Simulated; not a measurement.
**V_Sr (+1) in a 54-atom cell of SrO (Fm-3m)**

Aim: the structure, spin and electronic states of V_Sr in SrO (Fm-3m) with charge +1. The model is a cell of 54 host atoms with 1 Sr taken out.

Main program and level: unnamed code; plane-wave PAW DFT, r2SCAN; relaxation and single points of a defect supercell at fixed charge in a uniform background.

## Step 1: The structure

The cell holds 53 atoms: 26 Sr and 27 O. Its edges and angles: a = 10.782 Å, b = 10.782 Å, c = 10.782 Å, α = 60.0°, β = 60.0°, γ = 60.0°. It derives from SrO (space group Fm-3m). Nearest the centre at fractional (0.500, 0.500, 0.500): O29 at 2.54 Å, O45 at 2.54 Å, O35 at 2.54 Å, O51 at 2.54 Å, O47 at 2.54 Å, O33 at 2.54 Å, Sr9 at 3.59 Å, Sr11 at 3.59 Å. The cell carries charge +1.

Structure file:

```xyz
53
Lattice="0.0000 7.6243 7.6243 7.6243 0.0000 7.6243 7.6243 7.6243 0.0000" Properties=species:S:1:pos:R:3 pbc="T T T"
Sr    2.5414    2.5414    2.5414
O     0.0000    0.0000    0.0000
Sr    5.0829    5.0829    2.5414
O     2.5414    2.5414    0.0000
Sr    7.6243    7.6243    2.5414
O     5.0829    5.0829    0.0000
Sr    5.0829    2.5414    5.0829
O     2.5414    0.0000    2.5414
Sr    7.6243    5.0829    5.0829
O     5.0829    2.5414    2.5414
Sr   10.1657    7.6243    5.0829
O     7.6243    5.0829    2.5414
Sr    7.6243    2.5414    7.6243
O     5.0829    0.0000    5.0829
Sr   10.1657    5.0829    7.6243
O     7.6243    2.5414    5.0829
Sr   12.7072    7.6243    7.6243
O    10.1657    5.0829    5.0829
Sr    2.5414    5.0829    5.0829
O     0.0000    2.5414    2.5414
Sr    5.0829    7.6243    5.0829
O     2.5414    5.0829    2.5414
Sr    7.6243   10.1657    5.0829
O     5.0829    7.6243    2.5414
Sr    5.0829    5.0829    7.6243
O     2.5414    2.5414    5.0829
O     5.0829    5.0829    5.0829
Sr   10.1657   10.1657    7.6243
O     7.6243    7.6243    5.0829
Sr    7.6243    5.0829   10.1657
O     5.0829    2.5414    7.6243
Sr   10.1657    7.6243   10.1657
O     7.6243    5.0829    7.6243
Sr   12.7072   10.1657   10.1657
O    10.1657    7.6243    7.6243
Sr    2.5414    7.6243    7.6243
O     0.0000    5.0829    5.0829
Sr    5.0829   10.1657    7.6243
O     2.5414    7.6243    5.0829
Sr    7.6243   12.7072    7.6243
O     5.0829   10.1657    5.0829
Sr    5.0829    7.6243   10.1657
O     2.5414    5.0829    7.6243
Sr    7.6243   10.1657   10.1657
O     5.0829    7.6243    7.6243
Sr   10.1657   12.7072   10.1657
O     7.6243   10.1657    7.6243
Sr    7.6243    7.6243   12.7072
O     5.0829    5.0829   10.1657
Sr   10.1657   10.1657   12.7072
O     7.6243    7.6243   10.1657
Sr   12.7072   12.7072   12.7072
O    10.1657   10.1657   10.1657
```

Screening for the image-charge correction: ε∞ = 3.86, ε0 = 21.43, computed on the host (DFPT, PBEsol, on the r2SCAN cell), and a cell off the functional's own equilibrium shifts the ionic part.

The relaxed host is scaled by −1.5 % along all axes; the dielectric constants are those of the unstrained host.

The cell's shortest repeat is 10.8 Å.

The total moment is held at 1 μB.

## Step 2: Geometry, r2SCAN

Each atom starts 0.05 Å or so off its site in a random direction: a symmetric start keeps its symmetry, and would miss off-centre moves and Jahn–Teller distortions. Forces are taken at one point at (¼, ¼, ¼). The cell holds 1 electron fewer than the neutral one, with a uniform background that keeps it neutral on the whole. The electron count is odd, so at least one spin is unpaired; this run locks the moment at 1 μB.

A first try with fixed occupations did not converge (111 cycles in all, 2.6 min). This run has a Fermi–Dirac width of 0.01 eV.

Input file qp1_M1.relax_smeared/input.yaml:

```yaml
crystal:
  lattice:
    - [0.0, 2.54143393, 2.54143393]
    - [2.54143393, 0.0, 2.54143393]
    - [2.54143393, 2.54143393, 0.0]
  atoms:
    - { symbol: Sr, position: [0.5, 0.5, 0.5] }
    - { symbol: O, position: [0.0, 0.0, 0.0] }
  supercell: [3, 3, 3]
  defects: [{ vacancy: 26 }]
total_charge: 1
basis:
  ecutwfc: 500
  xc_grid: 2
hamiltonian:
  xc: r2scan
  pseudopotentials: { kind: paw, paw: { folder: soft_1 } }
kpoints:
  mp_grid: { grid: [1, 1, 1], shift: [0.25, 0.25, 0.25] }
magnetization:
  spin_polarized: true
  initial_magnetization: 1
  spin_locking: { lock_magnetization: hard }
scf:
  occupations: { method: fermi_dirac, width: 0.01 }
  max_iter: 60
output:
  forces: true
  charged_corrections: { epsilon: 3.86, static_epsilon: 21.43 }
relax:
  f_tol: 0.02
  max_steps: 80
  random_displacement: { amplitude: 0.05, seed: 4049 }
checkpoint:
  write: "../qp1_M1.relax_smeared.run"
  compress: false
  write_wavefunctions: true
  write_every: 100000
```

On the command line:

```
dft run input.yaml --threads 8 --pin off --max-ram 15073MiB --backend cpu --events-out ev --progress --plain --runs-dir out
```

Numbers of over 12 decimals in the logs are rounded to 6 here.

What it wrote:

```text
[... repeated set-up lines and file paths are left out, and long positions are rounded to six places ...]
Warning: This run holds its total moment fixed (magnetization.spin_locking.lock_magnetization: hard) and mixes its density by anderson or broyden (scf.mixing.algorithm, typed or taken by auto). [...]
Engine: dft, aarch64-unknown-linux-gnu
Pseudopotentials: kind: paw
Pseudopotential: Sr, paw, valence charge 10, recommended cutoff 500 eV (meta_gga), soft_1/Sr.paw
Pseudopotential: O, paw, valence charge 6, recommended cutoff 500 eV (meta_gga), soft_1/O.paw
Functional definition: r2SCAN
  parameter k0 = 0.174
  parameter k1 = 0.065
  parameter a1 = 4.9479
  exchange = r2scan_x(k0 = k0, k1 = k1, a1 = a1)
  correlation = r2scan_c
Crystal: 53 atoms, lattice volume = 886.401 Å³
Basis set: ecut = 500 eV, 22419 PW (Γ), exchange–correlation on 160×160×160 points (8 copies of the dense FFT grid, shifted against one another)
Bands: 264, of which v1, the nominal top of the filled ones, is band 211 counted from 1 (210 counted from 0)
Symmetry: 1 space group operations
k-points: 1
Non-local potential: Sr, projectors of the file, l = 0: 3, l = 1: 2, l = 2: 2
Non-local potential: O, projectors of the file, l = 0: 2, l = 1: 2, l = 2: 1
PAW form: soft (Blöchl's): semilocal exchange-correlation on the pseudo side does not see the compensation charge
PAW frozen core: Sr, regenerated for the run's functional (the file was generated under x = pbe(κ = 0.804, μ = 0.219515), c = pbe(β = 0.066725))
PAW frozen core: O, regenerated for the run's functional (the file was generated under x = pbe(κ = 0.804, μ = 0.219515), c = pbe(β = 0.066725))
PAW one-centre angular grid: Sr, 302 points (default); XC on 160 Gauss nodes
PAW one-centre angular grid: O, 302 points (default); XC on 160 Gauss nodes
Initial density: superposition of atomic densities (chi_scale 0.1, normalization cell, long waves kept (reshape's long-wave potential 0.24 eV rms))
Starting moments: Σ|m| = 1 μB on 53 of 53 sites
Initial wavefunctions: pseudopotential atomic-orbital guess
Functional: x = r2scan, c = r2scan; τ floored in thin density (d = 2e-4 eV/Å³)
SCF iter   1: F=—  HF=-107877.631499 eV  |F-HF|=—  |Δ(HF+E_count)|=         —  Δρ=4.16e-2 (↑3.74e-2 ↓4.16e-2)  dr2=5.94e1  dr2_τ=6.27e-1  dr2_m=1.91e-1  M=1.000 μB ∫|m|=1.092 μB  β_m=1.20  ethr=3.10e-3  ⟨swp⟩=11.0  Hψ=3160  notcnv=0  defer=68
preconditioner: auto → Resta (q_TF=auto, 2.410 Å⁻¹)  ε∞=3.4  [insulator: Δε(μ)=0.046 eV  Ē_g=15.517 eV  σ=0.010 eV  W_gap=0.82  n_scr=180 (ndim 8)  ℏωp=24.0 eV  f_vac=0.002  D(μ)=16.75/eV (n_scr^D=112)  ε∞_Penn≈3.4]
spin=Collinear: Resta preconditioning applied to the charge; magnetization (m = ρ↑ − ρ↓) channel mixes plain (no charge-response kernel on spin).
SCF iter   2: F=—  HF=-107872.889070 eV  |F-HF|=—  |Δ(HF+E_count)|=    4.74e0  Δρ=2.31e-2 (↑2.25e-2 ↓2.31e-2)  dr2=2.42e1  dr2_τ=3.37e-1  dr2_m=6.37e-2  M=1.000 μB ∫|m|=1.318 μB  β_m=1.20  ethr=3.10e-3  ⟨swp⟩=4.0  Hψ=1090  notcnv=0  defer=92  κ⁻¹=1.0e0(r=1)
SCF iter   3: F=—  HF=-107872.920817 eV  |F-HF|=—  |Δ(HF+E_count)|=   3.17e-2  Δρ=1.96e-2 (↑1.96e-2 ↓1.88e-2)  dr2=1.63e1  dr2_τ=2.47e-1  dr2_m=2.28e-1  M=1.000 μB ∫|m|=1.904 μB  β_m=1.20  ethr=3.10e-3  ⟨swp⟩=2.0  Hψ=992  notcnv=0  defer=92  κ⁻¹=2.6e-1(r=2)
SCF iter   4: F=—  HF=-107872.628686 eV  |F-HF|=—  |Δ(HF+E_count)|=   2.92e-1  Δρ=1.53e-2 (↑1.23e-2 ↓1.53e-2)  dr2=8.46e0  dr2_τ=6.84e-2  dr2_m=2.20e-1  M=1.000 μB ∫|m|=2.630 μB  β_m=1.20  ethr=3.10e-3  ⟨swp⟩=2.0  Hψ=584  notcnv=0  defer=92  κ⁻¹=6.2e-2(r=3)
SCF iter   5: F=—  HF=-107872.576487 eV  |F-HF|=—  |Δ(HF+E_count)|=   5.22e-2  Δρ=1.11e-2 (↑1.11e-2 ↓1.10e-2)  dr2=5.48e0  dr2_τ=4.02e-2  dr2_m=1.36e-1  M=1.000 μB ∫|m|=2.755 μB  β_m=1.20  ethr=2.01e-3  ⟨swp⟩=2.0  Hψ=525  notcnv=0  defer=92  κ⁻¹=9.7e-3(r=4)
SCF iter   6: F=—  HF=-107873.082898 eV  |F-HF|=—  |Δ(HF+E_count)|=   5.06e-1  Δρ=1.89e-2 (↑1.03e-2 ↓1.89e-2)  dr2=7.29e0  dr2_τ=1.12e-1  dr2_m=7.22e-1  M=1.000 μB ∫|m|=3.326 μB  β_m=1.20  ethr=1.30e-3  ⟨swp⟩=3.0  Hψ=909  notcnv=0  defer=92  κ⁻¹=3.9e-3(r=5)
SCF iter   7: F=—  HF=-107873.096782 eV  |F-HF|=—  |Δ(HF+E_count)|=   1.39e-2  Δρ=1.98e-2 (↑7.90e-3 ↓1.98e-2)  dr2=7.29e0  dr2_τ=1.01e-1  dr2_m=7.54e-1  M=1.000 μB ∫|m|=3.232 μB  β_m=1.20  ethr=1.30e-3  ⟨swp⟩=2.5  Hψ=804  notcnv=0  defer=92  κ⁻¹=3.4e-3(r=6)
SCF iter   8: F=—  HF=-107873.234062 eV  |F-HF|=—  |Δ(HF+E_count)|=   1.37e-1  Δρ=1.86e-2 (↑9.16e-3 ↓1.86e-2)  dr2=7.70e0  dr2_τ=9.12e-2  dr2_m=6.30e-1  M=1.000 μB ∫|m|=3.328 μB  β_m=1.20  ethr=1.30e-3  ⟨swp⟩=2.0  Hψ=620  notcnv=0  defer=92  κ⁻¹=2.9e-3(r=7)
SCF iter   9: F=—  HF=-107873.060300 eV  |F-HF|=—  |Δ(HF+E_count)|=   1.74e-1  Δρ=1.16e-2 (↑8.65e-3 ↓1.16e-2)  dr2=3.97e0  dr2_τ=4.55e-2  dr2_m=2.78e-1  M=1.000 μB ∫|m|=3.261 μB  β_m=1.20  ethr=1.30e-3  ⟨swp⟩=3.0  Hψ=807  notcnv=0  defer=95  κ⁻¹=1.2e-3(r=8)
SCF iter  10: F=—  HF=-107872.985082 eV  |F-HF|=—  |Δ(HF+E_count)|=   7.52e-2  Δρ=8.09e-3 (↑5.95e-3 ↓8.09e-3)  dr2=2.23e0  dr2_τ=2.04e-2  dr2_m=9.04e-2  M=1.000 μB ∫|m|=3.190 μB  β_m=1.20  ethr=9.44e-4  ⟨swp⟩=1.5  Hψ=434  notcnv=0  defer=95  κ⁻¹=8.3e-4(r=8)
SCF iter  11: F=—  HF=-107873.113757 eV  |F-HF|=—  |Δ(HF+E_count)|=   1.29e-1  Δρ=1.42e-2 (↑1.36e-2 ↓1.42e-2)  dr2=5.43e0  dr2_τ=8.24e-2  dr2_m=8.00e-1  M=1.000 μB ∫|m|=3.234 μB  β_m=1.20  ethr=5.30e-4  ⟨swp⟩=2.0  Hψ=716  notcnv=0  defer=95  κ⁻¹=1.4e-3(r=8)
SCF iter  12: F=—  HF=-107873.186515 eV  |F-HF|=—  |Δ(HF+E_count)|=   7.28e-2  Δρ=1.22e-2 (↑1.21e-2 ↓1.22e-2)  dr2=4.32e0  dr2_τ=6.21e-2  dr2_m=5.75e-1  M=1.000 μB ∫|m|=3.200 μB  β_m=1.20  ethr=5.30e-4  ⟨swp⟩=1.5  Hψ=520  notcnv=0  defer=95  κ⁻¹=1.5e-3(r=8)
SCF iter  13: F=—  HF=-107873.153795 eV  |F-HF|=—  |Δ(HF+E_count)|=   3.27e-2  Δρ=1.15e-2 (↑9.33e-3 ↓1.15e-2)  dr2=3.14e0  dr2_τ=4.57e-2  dr2_m=4.33e-1  M=1.000 μB ∫|m|=3.167 μB  β_m=1.20  ethr=5.30e-4  ⟨swp⟩=2.0  Hψ=528  notcnv=0  defer=92  κ⁻¹=1.9e-3(r=8)
SCF iter  14: F=—  HF=-107873.154484 eV  |F-HF|=—  |Δ(HF+E_count)|=   6.89e-4  Δρ=9.90e-3 (↑5.40e-3 ↓9.90e-3)  dr2=1.94e0  dr2_τ=2.72e-2  dr2_m=2.41e-1  M=1.000 μB ∫|m|=3.024 μB  β_m=1.20  ethr=5.30e-4  ⟨swp⟩=2.0  Hψ=546  notcnv=0  defer=92  κ⁻¹=5.6e-4(r=8)
SCF iter  15: F=—  HF=-107873.136136 eV  |F-HF|=—  |Δ(HF+E_count)|=   1.83e-2  Δρ=9.45e-3 (↑5.89e-3 ↓9.45e-3)  dr2=1.80e0  dr2_τ=2.52e-2  dr2_m=2.45e-1  M=1.000 μB ∫|m|=3.101 μB  β_m=1.20  ethr=4.60e-4  ⟨swp⟩=1.0  Hψ=522  notcnv=0  defer=92  κ⁻¹=4.2e-4(r=8)
[...]
SCF iter  11: F=—  HF=-107874.141711 eV  |F-HF|=—  |Δ(HF+E_count)|=   2.74e-7  Δρ=4.52e-6 (↑4.08e-6 ↓4.52e-6)  dr2=4.38e-7  dr2_τ=5.39e-9  dr2_m=3.46e-8  M=1.000 μB ∫|m|=3.083 μB  β_m=1.20  ethr=1.92e-10  ⟨swp⟩=2.0  Hψ=802  notcnv=0  defer=90  κ⁻¹=7.6e-5(r=8)
SCF iter  12: F=—  HF=-107874.141711 eV  |F-HF|=—  |Δ(HF+E_count)|=   1.60e-7  Δρ=4.62e-6 (↑4.62e-6 ↓4.17e-6)  dr2=4.72e-7  dr2_τ=7.53e-9  dr2_m=5.98e-8  M=1.000 μB ∫|m|=3.083 μB  β_m=1.20  ethr=1.04e-10  ⟨swp⟩=2.0  Hψ=697  notcnv=0  defer=90  κ⁻¹=6.2e-5(r=8)
SCF iter  13: F=—  HF=-107874.141711 eV  |F-HF|=—  |Δ(HF+E_count)|=   1.20e-7  Δρ=3.83e-6 (↑3.83e-6 ↓2.46e-6)  dr2=2.38e-7  dr2_τ=3.78e-9  dr2_m=3.18e-8  M=1.000 μB ∫|m|=3.083 μB  β_m=1.20  ethr=1.04e-10  ⟨swp⟩=2.0  Hψ=802  notcnv=0  defer=90  κ⁻¹=1.2e-4(r=8)
SCF iter  14: F=—  HF=-107874.141711 eV  |F-HF|=—  |Δ(HF+E_count)|=   6.42e-8  Δρ=1.72e-6 (↑1.72e-6 ↓1.59e-6)  dr2=5.52e-8  dr2_τ=6.32e-10  dr2_m=3.62e-9  M=1.000 μB ∫|m|=3.083 μB  β_m=1.20  ethr=2.38e-11  ⟨swp⟩=3.0  Hψ=1867  notcnv=0  κ⁻¹=1.6e-5(r=8)
SCF iter  15: F=—  HF=-107874.141711 eV  |F-HF|=—  |Δ(HF+E_count)|=   3.24e-8  Δρ=2.10e-6 (↑9.72e-7 ↓2.10e-6)  dr2=7.09e-8  dr2_τ=1.14e-9  dr2_m=7.49e-9  M=1.000 μB ∫|m|=3.083 μB  β_m=1.20  ethr=1.31e-11  ⟨swp⟩=4.0  Hψ=1479  notcnv=0  κ⁻¹=1.4e-4(r=8)
SCF iter  16: F=-107874.141711 eV  HF=-107874.141711 eV  |F-HF|=1.75e-10  |Δ(HF+E_count)|=  3.64e-10  Δρ=1.04e-6 (↑8.12e-7 ↓1.04e-6)  dr2=1.93e-8  dr2_τ=2.30e-10  dr2_m=1.64e-9  M=1.000 μB ∫|m|=3.083 μB  ethr=1.31e-11  ⟨swp⟩=3.0  Hψ=1104  notcnv=0
SCF 8 converged in 16 iterations: F = -107874.141711 eV  dr2 = 1.93e-8
relax step   8: F+E_penalty+E_count = -107874.14171102 eV  Δ(F+E_penalty+E_count) = -1.941e-4 eV  max|allowed force component| = 4.480e-3 eV/Å  Δτ_max = 0.0020 Å  (16 SCF iters, accepted)
NSCF: frozen V_eff on 1 k-points
the band table was solved once a step of the walk had ended and its energy, with any forces and stress, was formed, with the checks that follow a solve (2533 applications of the Hamiltonian). They found nothing against the state; [...]
iter 1 solved again at ethr=4.68e-12 eV; its pass at ethr=3.10e-3 eV (dr2=1.97e-8 eV) is discarded
SCF iter   1: F=—  HF=-107874.141711 eV  |F-HF|=—  |Δ(HF+E_count)|=         —  Δρ=1.05e-6 (↑8.13e-7 ↓1.05e-6)  dr2=1.94e-8  dr2_τ=2.31e-10  dr2_m=1.64e-9  M=1.000 μB ∫|m|=3.083 μB  β_m=1.20  ethr=4.68e-12  ⟨swp⟩=2.5  Hψ=1780  notcnv=0
SCF iter   2: F=-107874.141711 eV  HF=-107874.141711 eV  |F-HF|=2.10e-9  |Δ(HF+E_count)|=   2.68e-9  Δρ=8.21e-7 (↑7.53e-7 ↓8.21e-7)  dr2=1.27e-8  dr2_τ=1.84e-10  dr2_m=1.19e-9  M=1.000 μB ∫|m|=3.083 μB  ethr=4.61e-12  ⟨swp⟩=2.5  Hψ=976  notcnv=0
SCF 9 converged in 2 iterations: F = -107874.141711 eV  dr2 = 1.27e-8
NSCF: frozen V_eff on 1 k-points
the band table was solved once a step of the walk had ended and its energy, with any forces and stress, was formed, with the checks that follow a solve (1895 applications of the Hamiltonian). They found nothing against the state; [...]
SCF converged after 2 iterations
Stability not checked: this state was not tested for a lower state beside it, because the mixer in use, unlike msr1, does not test its closes by its own steps (another_mixer; see scf.mixing.algorithm and scf.lower_state_search)
Magnetization: 1.0000 μB (211.0000 up, 210.0000 down)
Absolute magnetization: 3.0881 μB (∫|ρ↑−ρ↓|, with the PAW one-centre terms)
Spin contamination: 0.9808 ħ² per cell (⟨S²⟩ above its minimum at these occupations)
Per-site moments (μB) at R_I (Å): [(-0.000656224, 1.047173), (-0.022164, 1.034531), (-0.000628804, 1.047649), [... 50 left out ...]
Free energy (F): -107874.141711 eV
Harris-Foulkes:  -107874.141711 eV  (|F-HF|=2.10e-9)
Internal energy: -107874.136531 eV  (E = F + TS)
E sigma→0 (E₀):  -107874.139121 eV
Entropy (-TS):   -0.005180 eV (-0.098 meV/atom)
Fermi energy:    7.465958 (↑ 7.476345, ↓ 7.465834) eV
--- Per-component energies (eV) ---
  E_band       = -1809.692266
  E_kinetic    = 10735.278099
  E_local      = -23919.405952  (includes V_loc(G=0)·N_el)
  E_nonlocal   = 7448.348307
  E_hartree    = 6557.287522
  E_xc         = -6259.203763
  E_vxc        = -7270.722925  (∫ρ·V_xc dr)
  E_paw        = -74949.395780  (= ΣΔE_a)
  E_vpaw       = -2334.986878  (= ΣTr[D̂ρ^β])
  E_aug_tail   = 0.007181  (compensation charges beyond the density's cutoff)
  E_vtau       = 417.215764  (kinetic-family band-sum trace: ∫τ·v_τ [+ j·A + Jᵃ·Aᵃ] dr)
  E_ewald      = -27482.392794
  E_core_change = -4.659352  (= ΣΔE_core)
  E_smearing   = -0.005180  (= −TS)
  E_closure    = -0.000000  (closes the sum)
  E_deformation_potential = 18.834655  (in the stress; not in F)
  Σ components = -107874.141711   (vs F -107874.141711, Δ=0.00e0)
--- Forces (eV/Å), atoms counted from 1 ---
  atom   1  Sr    -0.00041851    -0.00229995    -0.00055802
  atom   2  O      0.00268281     0.00185277    -0.00250833
  [... 6 atoms left out ...]
  atom   9  Sr     0.00132303    -0.00047312     0.00086938
  [... 1 atom left out ...]
  atom  11  Sr    -0.00045482    -0.00124722     0.00016135
  [... 17 atoms left out ...]
  atom  29  O     -0.00036714    -0.00005638    -0.00015906
  atom  30  Sr    -0.00086392    -0.00319468     0.00053866
  [... 1 atom left out ...]
  atom  32  Sr    -0.00232331     0.00178031     0.00259467
  atom  33  O     -0.00104430     0.00353851     0.00069782
  [... 1 atom left out ...]
  atom  35  O      0.00133800    -0.00002940     0.00042100
  [... 9 atoms left out ...]
  atom  45  O      0.00122994     0.00035246    -0.00030386
  [... 1 atom left out ...]
  atom  47  O     -0.00030099    -0.00050023     0.00066072
  [... 3 atoms left out ...]
  atom  51  O      0.00084292    -0.00010327    -0.00293074
  [... 2 atoms left out ...]
  max |Σ_I F_I| component: 5.24e-3 eV/Å
--- Charged-cell corrections in eV (Makov–Payne, q = +1.000 e, ε = 21.430) ---
  F (periodic)     = -107874.141711  (uncorrected; the corrections below are reported, never added to it)
  E_corr1          = +0.101017  (monopole, q²α_M/2εL)
  F Makov-Payne    = -107874.040694  (F + E_corr1; no measured alignment; for a localised charge, not one spread in a band: unchecked)
  no potential alignment in this run, which stands beside a crystal: run the host's input off dft write-host-input, and read the two finished runs by dft place-levels (neither reads a slab, a wire or a sheet, whose cell leaves a vacuum)
--- Band table (eV) ---
  k-point 0 ↑: bands = ["-25.5960", "-25.5319", "-25.5050", "-25.5021", [... 256 left out ...] "15.9125", "15.9485", "15.9644", "15.9667"]
  k-point 0 ↓: bands = ["-25.5969", "-25.5328", "-25.5054", "-25.5033", [... 256 left out ...] "15.9175", "15.9584", "15.9711", "15.9805"]
--- Relaxed structure (8 steps of the walk, 6 accepted, 0 SCFs on fresh bases) ---
  F+E_penalty+E_count = -107874.14171102 eV   max|allowed force component| = 4.480e-3 eV/Å
  atoms:
    - { symbol: Sr, position: [0.166601, 0.166571, 0.166251] }
    - { symbol: O, position: [0.000111, -0.000222, -0.000231] }
    [... 6 atoms left out ...]
    - { symbol: Sr, position: [0.171314, 0.500078, 0.499834] }
    [... 1 atom left out ...]
    - { symbol: Sr, position: [0.170992, 0.500182, 0.828976] }
    [... 17 atoms left out ...]
    - { symbol: O, position: [0.319074, 0.318823, 0.680863] }
    - { symbol: Sr, position: [0.500023, 0.828114, 0.171365] }
    [... 1 atom left out ...]
    - { symbol: Sr, position: [0.499416, 0.828640, 0.500495] }
    - { symbol: O, position: [0.321530, 0.678391, 0.321406] }
    [... 1 atom left out ...]
    - { symbol: O, position: [0.321494, 0.678098, 0.678509] }
    [... 9 atoms left out ...]
    - { symbol: O, position: [0.678668, 0.321324, 0.321268] }
    [... 1 atom left out ...]
    - { symbol: O, position: [0.678456, 0.321153, 0.678425] }
    [... 3 atoms left out ...]
    - { symbol: O, position: [0.681095, 0.680689, 0.318892] }
    [... 2 atoms left out ...]
```

Elapsed: 5.1 min, on 8 threads of Arm Neoverse V2, shared host; peak memory 3.7 GiB.

Step by step:

| step | energy less that of the first step (eV) | largest force component (eV/Å) |
| --- | --- | --- |
| 1 | 0.0000 | 1.0004 |
| 2 | -0.8635 | 0.5530 |
| 3 | -0.8350 | 0.7389 |
| 4 | -1.0327 | 0.0700 |
| 5 | -1.0387 | 0.0293 |
| 6 | -1.0383 | 0.0378 |
| 7 | -1.0392 | 0.0146 |
| 8 | -1.0394 | 0.0045 |

Relaxation steps 3, 6 were tried and not accepted.

The atoms that moved most (Å, from the sites as typed, ahead of the random displacement, the mean shift of all atoms taken out):

| atom | dx | dy | dz | length |
| --- | --- | --- | --- | --- |
| O51 | -0.001 | 0.000 | 0.219 | 0.219 |
| O29 | 0.000 | 0.000 | -0.218 | 0.218 |
| O45 | -0.181 | 0.000 | 0.002 | 0.181 |
| O33 | 0.001 | -0.181 | 0.001 | 0.181 |
| O35 | 0.180 | 0.000 | -0.001 | 0.180 |
| O47 | -0.001 | 0.180 | -0.001 | 0.180 |
| Sr25 | 0.042 | 0.043 | 0.002 | 0.060 |
| Sr38 | 0.042 | -0.043 | 0.001 | 0.059 |

The largest force component ends at 0.0045 eV/Å, within the tolerance of 0.02 eV/Å. The energy fell by 1.04 eV, counted from the randomly displaced start.

The atoms nearest to the centre after the run:

| atom | distance (Å) |
| --- | --- |
| O35 | 2.719 |
| O47 | 2.721 |
| O33 | 2.722 |
| O45 | 2.725 |
| O51 | 2.758 |
| O29 | 2.761 |
| Sr28 | 3.533 |
| Sr15 | 3.533 |
| Sr25 | 3.536 |
| Sr38 | 3.536 |
| Sr30 | 3.541 |
| Sr44 | 3.541 |
| Sr32 | 3.543 |
| Sr23 | 3.544 |
| Sr9 | 3.544 |
| Sr11 | 3.547 |

(Continued in part 2 of 2.)

[Logs are printed without paths, hosts, clocks, repeated set-up lines and the standing remarks that a program may print on its own settings, such as how far it seeks lower states.]

[Hosts, paths, dates, database ids (printed as entryN), source tags and the programs' standing remarks are cut or masked in the printed files.]

[A defect's name tells the site on which it was built; relaxed atoms can leave that site.]

[For some hosts the program warned that the k-mesh of the response run may be too coarse for force constants and the static dielectric constant; such warnings are not shown here.]
